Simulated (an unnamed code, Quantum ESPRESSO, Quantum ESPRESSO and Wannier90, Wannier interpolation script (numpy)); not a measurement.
# Spin Hall response of InRh

Wanted: a Wannier model of InRh with spin–orbit coupling and its spin Hall conductivity.

Method: PBE, plane waves, spinors with spin–orbit coupling; Wannier interpolation, in Quantum ESPRESSO and Wannier90.

### 1. Starting point

The structure is cubic, space group Pm-3m (No. 221). The conventional cell has a = 3.196 Å, b = 3.196 Å, c = 3.196 Å, α = 90.00°, β = 90.00°, γ = 90.00°. In has 8 Rh at 2.77 Å nearest. Nearest to Rh lie 8 In at 2.77 Å. Farther neighbours are not listed.

The cell is taken from the Crystallography Open Database. 

### 2. SCF on spinors

A spin Hall current needs spin–orbit coupling here, so the states are spinors from the start. The run fixes the density and the energy scale for the windows of the Wannier step.

scf.in

```
&control
  calculation = 'scf', prefix = 'w', outdir = './tmp', pseudo_dir = './pseudo'
/
&system
  ibrav = 0, nat = 2, ntyp = 2
  ecutwfc = 60
  occupations = 'smearing', smearing = 'gauss', degauss = 0.009996
  nbnd = 47
  noncolin = .true., lspinorb = .true.
/
&electrons
  conv_thr = 1e-09, mixing_beta = 0.4, mixing_mode = 'plain', electron_maxstep = 100
/
CELL_PARAMETERS angstrom
 3.19600000 0.00000000 0.00000000
 0.00000000 3.19600000 0.00000000
 0.00000000 0.00000000 3.19600000
ATOMIC_SPECIES
 In 1.0 In.upf
 Rh 1.0 Rh.upf
ATOMIC_POSITIONS crystal
 In 0.50000000 0.50000000 0.50000000
 Rh 0.00000000 0.00000000 0.00000000
K_POINTS automatic
 7 7 7 0 0 0
```

Started as:

```bash
$ OMP_NUM_THREADS=1 mpirun -n 2 pw.x -nk 2 -in scf.in > scf.out
```

Output:

```text
[excerpt: banner, timings and solver notes left out]
Program PWSCF v.7.5 starts
     bravais-lattice index     =            0
     lattice parameter (alat)  =       6.0396  a.u.
     unit-cell volume          =     220.3012 (a.u.)^3
     number of atoms/cell      =            2
     number of atomic types    =            2
     number of electrons       =        30.00
     number of Kohn-Sham states=           47
     kinetic-energy cutoff     =      60.0000  Ry
     charge density cutoff     =     240.0000  Ry
     scf convergence threshold =      1.0E-09
     mixing beta               =       0.4000
     number of iterations used =            8  plain     mixing
     Exchange-correlation= PBE
                           (   1   4   3   4   0   0   0)
     Non magnetic calculation with spin-orbit
     celldm(1)=   6.039565  celldm(2)=   0.000000  celldm(3)=   0.000000
     celldm(4)=   0.000000  celldm(5)=   0.000000  celldm(6)=   0.000000
     crystal axes: (cart. coord. in units of alat)
               a(1) = (   1.000000   0.000000   0.000000 )
               a(2) = (   0.000000   1.000000   0.000000 )
               a(3) = (   0.000000   0.000000   1.000000 )
     reciprocal axes: (cart. coord. in units 2 pi/alat)
               b(1) = (  1.000000  0.000000  0.000000 )
               b(2) = (  0.000000  1.000000  0.000000 )
               b(3) = (  0.000000  0.000000  1.000000 )
     PseudoPot. # 1 for In read from file:
     ./pseudo/In.upf
     Pseudo is Norm-conserving + core correction, Zval = 13.0
     Generated using ONCVPSP code by D. R. Hamann
     PseudoPot. # 2 for Rh read from file:
     ./pseudo/Rh.upf
     Pseudo is Norm-conserving + core correction, Zval = 17.0
     Generated using ONCVPSP code by D. R. Hamann
     atomic species   valence    mass     pseudopotential
     In               13.00     1.00000     In( 1.00)
     Rh               17.00     1.00000     Rh( 1.00)
     48 Sym. Ops., with inversion, found
   Cartesian axes
     site n.     atom                  positions (alat units)
         1        In     tau(   1) = (   0.5000000   0.5000000   0.5000000  )
         2        Rh     tau(   2) = (   0.0000000   0.0000000   0.0000000  )
     number of k points=    20  Gaussian smearing, width (Ry)=  0.0100
                       cart. coord. in units 2pi/alat
        k(    1) = (   0.0000000   0.0000000   0.0000000), wk =   0.0029155
        k(    2) = (   0.0000000   0.0000000   0.1428571), wk =   0.0174927
[... cut ...]
    28.8669  28.8669  34.4616  34.4616  36.4332  36.4332  36.5746
          k = 0.2857 0.2857 0.4286 (  1727 PWs)   bands (ev):
   -59.5820 -59.5820 -30.2386 -30.2386 -26.3554 -26.3554 -26.3382 -26.3382
     3.3414   3.3414   3.3700   3.3700   4.0949   4.0949   4.2565   4.2565
     4.3589   4.3589  12.4235  12.4235  14.4671  14.4671  14.7364  14.7364
    16.6070  16.6070  17.0390  17.0390  18.0984  18.0984  19.9093  19.9093
    22.2122  22.2122  24.0911  24.0911  25.8184  25.8184  26.4077  26.4077
    29.3846  29.3846  32.3918  32.3918  37.3760  37.3760  38.7987
          k = 0.2857 0.4286 0.4286 (  1723 PWs)   bands (ev):
   -59.5801 -59.5801 -30.2431 -30.2431 -26.3614 -26.3614 -26.3446 -26.3446
     3.3388   3.3388   3.3589   3.3589   4.0570   4.0570   4.3011   4.3011
     4.4330   4.4330  12.9128  12.9128  14.3416  14.3416  14.4135  14.4135
    16.8858  16.8858  17.7855  17.7855  19.0684  19.0684  20.4647  20.4647
    20.7110  20.7110  23.2631  23.2631  24.9241  24.9241  27.1013  27.1013
    27.5349  27.5349  30.0198  30.0198  39.3015  39.3017  40.1622
          k = 0.4286 0.4286 0.4286 (  1718 PWs)   bands (ev):
   -59.5778 -59.5778 -30.2474 -30.2474 -26.3593 -26.3593 -26.3590 -26.3590
     3.3476   3.3476   3.3577   3.3577   4.0302   4.0302   4.4351   4.4351
     4.4386   4.4386  13.4569  13.4569  13.9500  13.9500  13.9846  13.9846
    17.8447  17.8447  17.8829  17.8829  19.4399  19.4399  20.8082  20.8082
    22.4473  22.4473  22.6098  22.6098  24.9936  24.9936  25.2065  25.2065
    25.2474  25.2474  27.4822  27.4822  42.4406  42.4406  42.5173
     the Fermi energy is    18.6855 ev
!    total energy              =    -367.43057058 Ry
     estimated scf accuracy    <          5.1E-10 Ry
     smearing contrib. (-TS)   =      -0.00096058 Ry
     internal energy E=F+TS    =    -367.42961000 Ry
     The total energy is F=E-TS. E is the sum of the following terms:
     one-electron contribution =     -81.06807797 Ry
     hartree contribution      =      65.64092353 Ry
     xc contribution           =     -78.15193350 Ry
     ewald contribution        =    -273.85052205 Ry
     convergence has been achieved in   9 iterations
     XML data file, charge density, pseudopotentials, collected wavefunctions
     Called by init_run:
     Called by electrons:
     Called by c_bands:
     Called by *egterg:
     Called by h_psi:
                                        0.00s GPU  (     428 calls)
     General routines
     Parallel routines
=------------------------------------------------------------------------------=
   JOB DONE.
=------------------------------------------------------------------------------=
=------------------------------------------------------------------------------=
   JOB DONE.
=------------------------------------------------------------------------------=
```

It took 19 s on 2 MPI ranks of Arm Neoverse V2, shared host.

Numbers from this step:

| Property | Result |
| --- | --- |
| Fermi energy | 18.69 eV |

The run, held to time reversal, converged; its Fermi energy lies at 18.69 eV on this program's zero.

### 3. Reference path

A path that lies mostly off the mesh serves as the test of the interpolation.

bands.in

```
&control
  calculation = 'bands', prefix = 'w', outdir = './tmp', pseudo_dir = './pseudo', verbosity = 'low'
/
&system
  ibrav = 0, nat = 2, ntyp = 2
  ecutwfc = 60
  occupations = 'smearing', smearing = 'gauss', degauss = 0.009996
  nbnd = 47
  noncolin = .true., lspinorb = .true.
/
&electrons
  conv_thr = 1e-09, mixing_beta = 0.4, mixing_mode = 'plain', electron_maxstep = 100, diago_full_acc = .true.
/
CELL_PARAMETERS angstrom
 3.19600000 0.00000000 0.00000000
 0.00000000 3.19600000 0.00000000
 0.00000000 0.00000000 3.19600000
ATOMIC_SPECIES
 In 1.0 In.upf
 Rh 1.0 Rh.upf
ATOMIC_POSITIONS crystal
 In 0.50000000 0.50000000 0.50000000
 Rh 0.00000000 0.00000000 0.00000000
K_POINTS crystal_b
6
 0.00000000 0.00000000 0.00000000 10
 0.00000000 0.50000000 0.00000000 10
 0.50000000 0.50000000 0.00000000 10
 0.00000000 0.00000000 0.00000000 10
 0.50000000 0.50000000 0.50000000 10
 0.00000000 0.50000000 0.00000000 10
```

Started as:

```bash
$ OMP_NUM_THREADS=1 mpirun -n 2 pw.x -nk 2 -in bands.in > bands.out
```

Output:

```text
[excerpt: banner, timings and solver notes left out]
[banner, memory and clock lines left out]
     bravais-lattice index     =            0
     lattice parameter (alat)  =       6.0396  a.u.
     unit-cell volume          =     220.3012 (a.u.)^3
     number of atoms/cell      =            2
     number of atomic types    =            2
     number of electrons       =        30.00
     number of Kohn-Sham states=           47
     kinetic-energy cutoff     =      60.0000  Ry
     charge density cutoff     =     240.0000  Ry
     Exchange-correlation= PBE
[...]
k = 0.0000 0.5000 0.0000 (  1750 PWs)   bands (ev):
   -59.5889 -59.5889 -30.2241 -30.2241 -26.3520 -26.3520 -26.3000 -26.3000
     3.2842   3.2842   3.4084   3.4084   4.1211   4.1211   4.2594   4.2594
     4.3184   4.3184  11.9396  11.9396  12.4115  12.4115  15.1743  15.1743
    15.8602  15.8602  16.0577  16.0577  17.2664  17.2664  18.6508  18.6508
    28.7495  28.7495  29.0171  29.0171  29.6751  29.6751  29.9864  29.9864
    30.3729  30.3729  30.4118  30.4118  31.4465  31.4465  34.0987
     XML data file, pseudopotentials, collected wavefunctions
                                        0.00s GPU  (    1462 calls)
                                        0.00s GPU  (    1462 calls)
```

It took 54 s on 2 MPI ranks.

### 4. States on the Wannier mesh

This interface needs every point of a uniform mesh, without symmetry, and many empty states for the outer window.

nscf.in

```
&control
  calculation = 'nscf', prefix = 'w', outdir = './tmp', pseudo_dir = './pseudo', verbosity = 'low'
/
&system
  ibrav = 0, nat = 2, ntyp = 2
  ecutwfc = 60
  occupations = 'smearing', smearing = 'gauss', degauss = 0.009996
  nbnd = 72
  noncolin = .true., lspinorb = .true.
  nosym = .true., noinv = .true.
/
&electrons
  conv_thr = 1e-09, mixing_beta = 0.4, mixing_mode = 'plain', electron_maxstep = 100, diago_full_acc = .true.
/
CELL_PARAMETERS angstrom
 3.19600000 0.00000000 0.00000000
 0.00000000 3.19600000 0.00000000
 0.00000000 0.00000000 3.19600000
ATOMIC_SPECIES
 In 1.0 In.upf
 Rh 1.0 Rh.upf
ATOMIC_POSITIONS crystal
 In 0.50000000 0.50000000 0.50000000
 Rh 0.00000000 0.00000000 0.00000000
K_POINTS crystal
64
 0.0000000000 0.0000000000 0.0000000000 0.01562500
 0.0000000000 0.0000000000 0.2500000000 0.01562500
 0.0000000000 0.0000000000 0.5000000000 0.01562500
 ... (the rest of the uniform mesh)
```

Started as:

```bash
$ OMP_NUM_THREADS=1 mpirun -n 2 pw.x -nk 2 -in nscf.in > nscf.out
```

Output:

```text
[excerpt: banner, timings and solver notes left out]
[banner, memory and clock lines left out]
     bravais-lattice index     =            0
     lattice parameter (alat)  =       6.0396  a.u.
     unit-cell volume          =     220.3012 (a.u.)^3
     number of atoms/cell      =            2
     number of atomic types    =            2
     number of electrons       =        30.00
     number of Kohn-Sham states=           72
     kinetic-energy cutoff     =      60.0000  Ry
     charge density cutoff     =     240.0000  Ry
     Exchange-correlation= PBE
[...]
Error in routine cdiaghg (279):
     S matrix not positive definite
 %%%%%%%%%%%%%%%%%%%%%%%%%%%%%%%%%%%%%%%%%%%%%%%%%%%%%%%%%%%%%%%%%%%%%%%%%%%%%%
     stopping ...
MPI_ABORT was invoked on rank 0 in communicator MPI_COMM_WORLD
  Errorcode: 279
NOTE: invoking MPI_ABORT causes Open MPI to kill all MPI processes.
You may or may not see output from other processes, depending on
exactly when Open MPI kills them.
"abort". This may have caused other processes in the application to be
terminated by signals sent by prterun (as reported here).
"abort". This may have caused other processes in the application to be
terminated by signals sent by prterun (as reported here).
```

It took 17 s on 2 MPI ranks.

The run ended with an error.

The Davidson solver's overlap matrix lost its positive definiteness, a known stop of this solver when many empty states are asked for; the log doesn't name the cause.

### 5. Outcome

| Quantity | Value |
| --- | --- |
| Hall conductivities | none obtained |

No Hall value is taken from this chain: it ended before the sums over the zone.

[Logs and program files are shortened in this print: banners, set-up blocks, solver, clock and traceback lines can be left out without a mark of their own.]

[Logs are printed without paths, hosts, clocks, repeated set-up lines and the standing remarks that a program may print on its own settings, such as how far it seeks lower states.]

[Hosts, paths, dates, database ids (printed as entryN), source tags and the programs' standing remarks are cut or masked in the printed files.]

[Where a cell is said to come from a database of computed structures, the database is the Materials Project.]

[Lattice constants of own cells that a recipe calls measured were typed without a cited source.]
